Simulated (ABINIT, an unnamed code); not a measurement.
# Selenium (P3_121, 3 atoms a cell): changed settings of a GW run in ABINIT, part 2 of 2

What do changed inputs do to GW on Selenium (P3_121, 3 atoms a cell)?

ABINIT 10.8.3; PBE and many-body steps on it, plane waves. Known limits of the many-body steps: not at the basis limit; no spin-orbit coupling; coarse k mesh.

So far. Step 2 (Screening, 3×3×4 mesh, 189 bands, screening to 141.5 eV): Local fields lower ε∞ by 13 %. On a Γ-centred mesh this coarse the value itself is usually too large, while a short band sum pulls it down. Step 3 (Base): The gap on the mesh goes from 1.26 eV to 1.93 eV, a correction of +0.67 eV.

**4. Broadening of the poles**

Level of this step: G0W0 on PBE, plane waves, norm-conserving pseudopotentials (ABINIT).

File run.abi:

```
acell 3*1.0 Angstrom
rprim 
  4.366199999998 0.000000000000 0.000000000000
  -2.183099999999 3.781240118002 0.000000000000
  0.000000000000 0.000000000000 4.953600000000
ntypat 1
znucl 34
natom 3
typat 1 1 1
xred 
  0.225400000000 0.000000000000 0.333333333333
  0.000000000000 0.225400000000 0.666666666667
  0.774600000000 0.774600000000 -0.000000000000
pp_dirpath "pseudos"
pseudos "Se.upf"
ecut 48
ngkpt 3 3 4
nshiftk 1
shiftk 0 0 0
kptopt 1
chksymbreak 0
istwfk *1
occopt 1
irdwfk 1
optdriver 4
nband 189
gwcalctyp 0
ecutsigx 48
symsigma 1
nkptgw 2
kptgw 
  0.3333333333 0.3333333333 0.5000000000
  0.0000000000 0.0000000000 0.0000000000
bdgw 
  35 39
  34 38
ecuteps 5.2
irdscr 1
ppmodel 1
zcut 1.0 eV
indata_prefix "in"
outdata_prefix "out"
tmpdata_prefix "tmp"
```

The run is started by

```console
$ OMP_NUM_THREADS=1 mpirun -n 16 abinit run.abi > log
```

Output:

```text
.Version 10.8.3 of ABINIT. v10.8.2 released Aug 2026.

 Symmetries : space group P3_1 2 1 (#152); Bravais hP (primitive hexag.)
[... echo of the input left out ...]
== DATASET  1 ==================================================================
-   mpi_nproc: 16, omp_nthreads: 1 (-1 if OMP is not activated)

--- !DatasetInfo
iteration_state: {dtset: 1, }
dimensions: {natom: 3, nkpt: 10, mband: 189, nsppol: 1, nspinor: 1, nspden: 1, mpw: 8799, }
cutoff_energies: {ecut:  48.0, pawecutdg:  -1.0, }
electrons: {nelect:   7.20000000E+01, charge:   0.00000000E+00, occopt:   1.00000000E+00, tsmear:   1.00000000E-02, }

 SIGMA: Calculation of the GW corrections

 Based on a program developped by R.W. Godby, V. Olevano, G. Onida, and L. Reining.
 Incorporated in ABINIT by V. Olevano, G.-M. Rignanese, and M. Torrent.
.Using double precision arithmetic ; gwpc =  8

[... cell and pseudopotentials left out ...]
--------------------------------------------------------------------------------

 ==== K-mesh for the wavefunctions ====
 Number of points in the irreducible wedge :    10
[... list of points left out ...]
 Together with  6 symmetry operations and time-reversal symmetry
 yields    36 points in the full Brillouin Zone.

 ==== Q-mesh for screening function ====
 Number of points in the irreducible wedge :    10
[... list of points left out ...]
 Together with  6 symmetry operations and time-reversal symmetry
 yields    36 points in the full Brillouin Zone.

 vcoul_init : cutoff-mode = AUXILIARY_FUNCTION
 q-points for optical limit:   1
     1)      0.000010    0.000020    0.000030
 setmesh: FFT mesh size selected  =    45x   45x   60
          total number of points  =       121500

 Number of electrons calculated from density =   72.0000; Expected =   72.0000
[...]
number of omega for Sigma on real axis              0
 max omega for Sigma on real axis  [eV]           0.00
 zcut for avoiding poles [eV]                     1.00

 EPSILON^-1 parameters (SCR file):
 dimension of the eps^-1 matrix on file            315
 dimension of the eps^-1 matrix used               315
 number of plane-waves for wavefunctions          8795
 number of bands                                   189
 number of q-points in IBZ                          10
 number of frequencies                               2
 number of real frequencies                          1
 number of imag frequencies                          1

 matrix elements of self-energy operator (all in [eV])

 Perturbative Calculation

--- !SelfEnergy_ee
iteration_state: {dtset: 1, }
kpoint     : [   0.333,    0.333,    0.500, ]
spin       : 1
KS_gap     :    1.261
QP_gap     :    1.934
Delta_QP_KS:    0.672
data: !SigmaeeData |
     Band     E0 <VxcDFT>   SigX SigC(E0)      Z dSigC/dE  Sig(E)    E-E0       E
       35   4.066 -14.645 -16.399   1.367   0.785  -0.274 -14.949  -0.304   3.762
       36   4.066 -14.645 -16.399   1.367   0.785  -0.274 -14.949  -0.304   3.762
       37   5.327 -14.118 -10.310  -3.343   0.792  -0.263 -13.750   0.368   5.695
[...]
--- !SelfEnergy_ee
iteration_state: {dtset: 1, }
kpoint     : [   0.000,    0.000,    0.000, ]
spin       : 1
KS_gap     :    2.305
QP_gap     :    3.144
Delta_QP_KS:    0.840
data: !SigmaeeData |
     Band     E0 <VxcDFT>   SigX SigC(E0)      Z dSigC/dE  Sig(E)    E-E0       E
[...]
37   6.177 -14.128  -9.811  -3.752   0.786  -0.272 -13.684   0.444   6.621
       38   6.177 -14.128  -9.811  -3.752   0.786  -0.272 -13.684   0.444   6.621

== END DATASET(S) ==============================================================
================================================================================

 -outvars: echo values of variables after computation  --------
           etotal      0.0000000000E+00
            nband         189
             nkpt          10
          spgroup         152
 [... the other variables as echoed above ...]

 Calculation completed.
```

This step gave:

```
G0W0 gap on the points computed              : 1.933 eV
starting gap on the mesh                     : 1.261 eV
k of the valence top                         : 0.3333, 0.3333, 0.5
k of the conduction bottom                   : 0.3333, 0.3333, 0.5
Z at the valence top                         : 0.785
Z at the conduction bottom                   : 0.792
least direct G0W0 gap on the computed points : 1.933 eV
```

Against G0W0 in ABINIT (3×3×4 mesh, 189 bands, screening to 141.5 eV, Godby-Needs plasmon pole), the gap moves by +0.000 eV.

**5. Point off the mesh**

Edit run.abi of step 4 so:

```diff
@@ -29,9 +29,7 @@
 symsigma 1
-nkptgw 2
+nkptgw 1
 kptgw 
-  0.3333333333 0.3333333333 0.5000000000
-  0.0000000000 0.0000000000 0.0000000000
+  0.137 0.291 0
 bdgw 
-  35 39
-  34 38
+  36 37
 ecuteps 5.2
@@ -39,3 +37,2 @@
 ppmodel 1
-zcut 1.0 eV
 indata_prefix "in"
```

Output:

```text
.Version 10.8.3 of ABINIT. v10.8.2 released Aug 2026.

 Symmetries : space group P3_1 2 1 (#152); Bravais hP (primitive hexag.)
================================================================================
 Values of the parameters that define the memory need of the present run
     intxc =       0    ionmov =       0      iscf =       7    lmnmax =       6
     lnmax =       6     mgfft =      60  mpssoang =       3    mqgrid =    3001
     natom =       3  nloc_mem =       1    nspden =       1   nspinor =       1
    nsppol =       1      nsym =       6    n1xccc =    2501    ntypat =       1
    occopt =       1   xclevel =       2
-    mband =         189        mffmem =           1         mkmem =           1
       mpw =        8799          nfft =      174960          nkpt =          10
================================================================================
  Rough estimation (10% accuracy) of disk space for files :
================================================================================

--------------------------------------------------------------------------------
------------- Echo of variables that govern the present computation ------------
--------------------------------------------------------------------------------
 -outvars: echo values of preprocessed input variables --------
            acell      1.8897261259E+00  1.8897261259E+00  1.8897261259E+00 Bohr

             bdgw          36      37
      chksymbreak           0
             ecut      4.80000000E+01 Hartree
          ecuteps      5.20000000E+00 Hartree
         ecutsigx      4.80000000E+01 Hartree
          ecutwfn      4.80000000E+01 Hartree
-          fftalg         312
           irdscr           1
           irdwfk           1

              ixc     -101130
[...]
R(2)= -4.1254611  7.1455082  0.0000000  G(2)=  0.0000000  0.1399481  0.0000000
 R(3)=  0.0000000  0.0000000  9.3609473  G(3)=  0.0000000  0.0000000  0.1068268
 Unit cell volume ucvol=  5.5189368E+02 bohr^3
 Angles (23,13,12)=  9.00000000E+01  9.00000000E+01  1.20000000E+02 degrees

--- Pseudopotential description ------------------------------------------------
- Se Generated using ONCVPSP code by D. R. Hamann
- 34.00000  24.00000  171031                  znucl, zion, pspdat
12 -101130 2 -1 1214                          pspcod,pspxc,lmax,lloc,mmax
     nproj     2     2     2
  pspatm : epsatm=   25.39064422
         --- l  ekb(1:nproj) -->
[...]
1   -7.179526   -2.430107
             2  -10.025082   -4.447563
 pspatm: atomic psp has been read  and splines computed

   5.48437915E+03                                ecore*ucvol(ha*bohr**3)
--------------------------------------------------------------------------------

 ==== K-mesh for the wavefunctions ====
 Number of points in the irreducible wedge :    10
 Reduced coordinates and weights :

     1)     0.00000000E+00  0.00000000E+00  0.00000000E+00       0.02778
     2)     3.33333333E-01  0.00000000E+00  0.00000000E+00       0.16667
     3)     3.33333333E-01  3.33333333E-01  0.00000000E+00       0.05556
[...]
9)     3.33333333E-01  0.00000000E+00  5.00000000E-01       0.16667
    10)     3.33333333E-01  3.33333333E-01  5.00000000E-01       0.05556

 Together with  6 symmetry operations and time-reversal symmetry
 yields    36 points in the full Brillouin Zone.

--- !ERROR
message: |
    k-point [ 1.3700E-01,  2.9100E-01,  0.0000E+00]  not in the list of k points treated in the preparatory SCF run.
     Change kptgw, or shiftk of previous run.

--- !ERROR
message: |
    k-point [ 1.3700E-01,  2.9100E-01,  0.0000E+00]  not in the list of k points treated in the preparatory SCF run.
     Change kptgw, or shiftk of previous run.

--- from the log ---
k-point [ 1.3700E-01,  2.9100E-01,  0.0000E+00]  not in the list of k points treated in the preparatory SCF run.
     Change kptgw, or shiftk of previous run.
```

The run stopped with an error.

The program's words: k-point [ 1.3700E-01,  2.9100E-01,  0.0000E+00]  not in the list of k points treated in the preparatory SCF run. Change kptgw, or shiftk of previous run.

The fault put into this input: point off the mesh.

**6. Side by side**

| run | mesh | bands | screening cutoff (eV) | DFT gap (eV) | gap on the mesh (eV) | direct (eV) | ε∞ used |
| --- | --- | --- | --- | --- | --- | --- | --- |
| base | 3×3×4 | 189 | 141.5 | 1.261 | 1.933 | 1.933 | 12.40 |
| broadening of the poles | 3×3×4 | 189 | 141.5 | 1.261 | 1.933 | 1.933 | 12.40 |

**7. Summary of results**

```
base                    : 1.933 eV
broadening of the poles : 1.933 eV
known limits            : not at the basis limit; no spin-orbit coupling; coarse k mesh
```

**Reading.** Broadening of the poles: no change against base (keys changed: zcut). Bands and cutoff are finite, so the gap is not at the basis limit. The miss can reach some tenths of an eV and take either sign; the mesh is an error of its own. In the G0W0 runs levels were corrected at 2 k points alone, so a gap called «on the mesh» is the least over those, and an edge elsewhere would be missed. A denser mesh or path gives a starting gap of 1.03 eV: the GW mesh misses a band edge, so its gaps are not the fundamental one. The 3×3×4 mesh is coarse for this cell, which bears on the long-range parts of exchange and screening. The many-body steps are scalar-relativistic: spin-orbit coupling is not in them.

[Paths, hosts, dates, memory and timing lines, banners, echoed tables and standing remarks are left out of the program output.]

[Logs are printed without paths, hosts, clocks, repeated set-up lines and the standing remarks that a program may print on its own settings, such as how far it seeks lower states.]

[Runs of the session that timed out or met a known fault of the program may be left out.]

[Hosts, paths, dates, database ids (printed as entryN), source tags and the programs' standing remarks are cut or masked in the printed files.]

[G0W0 gaps are taken among the corrected bands and points alone; a level outside them can change the order at an edge.]

[Where the unnamed code stands beside ABINIT at settings called matched, ABINIT's density can come from a denser mesh and the files from another edition; pairs whose starting gaps differed by over 0.03 eV were left out, so agreement reads better than it is.]
